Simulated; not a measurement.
Records of electronic-structure calculations.

### CdS (Hawleyite, F-43m): from the cell to its phonons

It takes space group F-43m (No. 216, cubic). The conventional cell has a = 5.926 Å, b = 5.926 Å, c = 5.926 Å, α = 90.00°, β = 90.00°, γ = 90.00°. Cd has 4 S at 2.57 Å nearest. Nearest to S lie 4 Cd at 2.57 Å. Farther neighbours and most contacts between anions are not listed.

```
method                                                  : DFT PBE, scalar-relativistic, plane waves, PAW
program                                                 : unnamed code
settings of one run                                     : cutoff 420 eV, 8×8×8 k-mesh, fixed occupations
cost                                                    : 3 runs, 31 s in all on 4 threads of AMD EPYC 7R43, shared host (the runs of this entry)
notes                                                   : The program’s warnings: field response mesh resolution. With the field response the log warns that the k mesh is coarse for the force constants too, so the frequencies may not be converged. With the macroscopic field of the longitudinal modes the top of the zone-centre spectrum lies at 277 cm⁻¹, against 216 cm⁻¹ without it. These are harmonic frequencies at zero temperature: anharmonic shifts, linewidths and thermal expansion are left out.
space group after relaxation (within 0.01 Å)            : F-43m
volume per atom                                         : 26.0 Å³
gap on the k-mesh                                       : 1.04 eV
highest optical mode at the zone centre (no LO-TO term) : 216 cm⁻¹
top of the zone-centre spectrum with the field          : 277 cm⁻¹
lowest optical zone-centre mode                         : 216 cm⁻¹
mean high-frequency dielectric constant                 : 6.24
mean static dielectric constant                         : 10.3
largest Born charge (third of the trace)                : 2.23 e
imaginary modes at Γ (the only wavevector solved)       : none
```

The structure is stable against zone-centre distortions, since no mode there is imaginary; other wavevectors were not solved, so zone-boundary instabilities are untested. Without the field, the optical modes at Γ form one degenerate level at 216 cm⁻¹.

[Logs are printed without paths, hosts, clocks, repeated set-up lines and the standing remarks that a program may print on its own settings, such as how far it seeks lower states.]

[Hosts, paths, dates, database ids (printed as entryN), source tags and the programs' standing remarks are cut or masked in the printed files.]
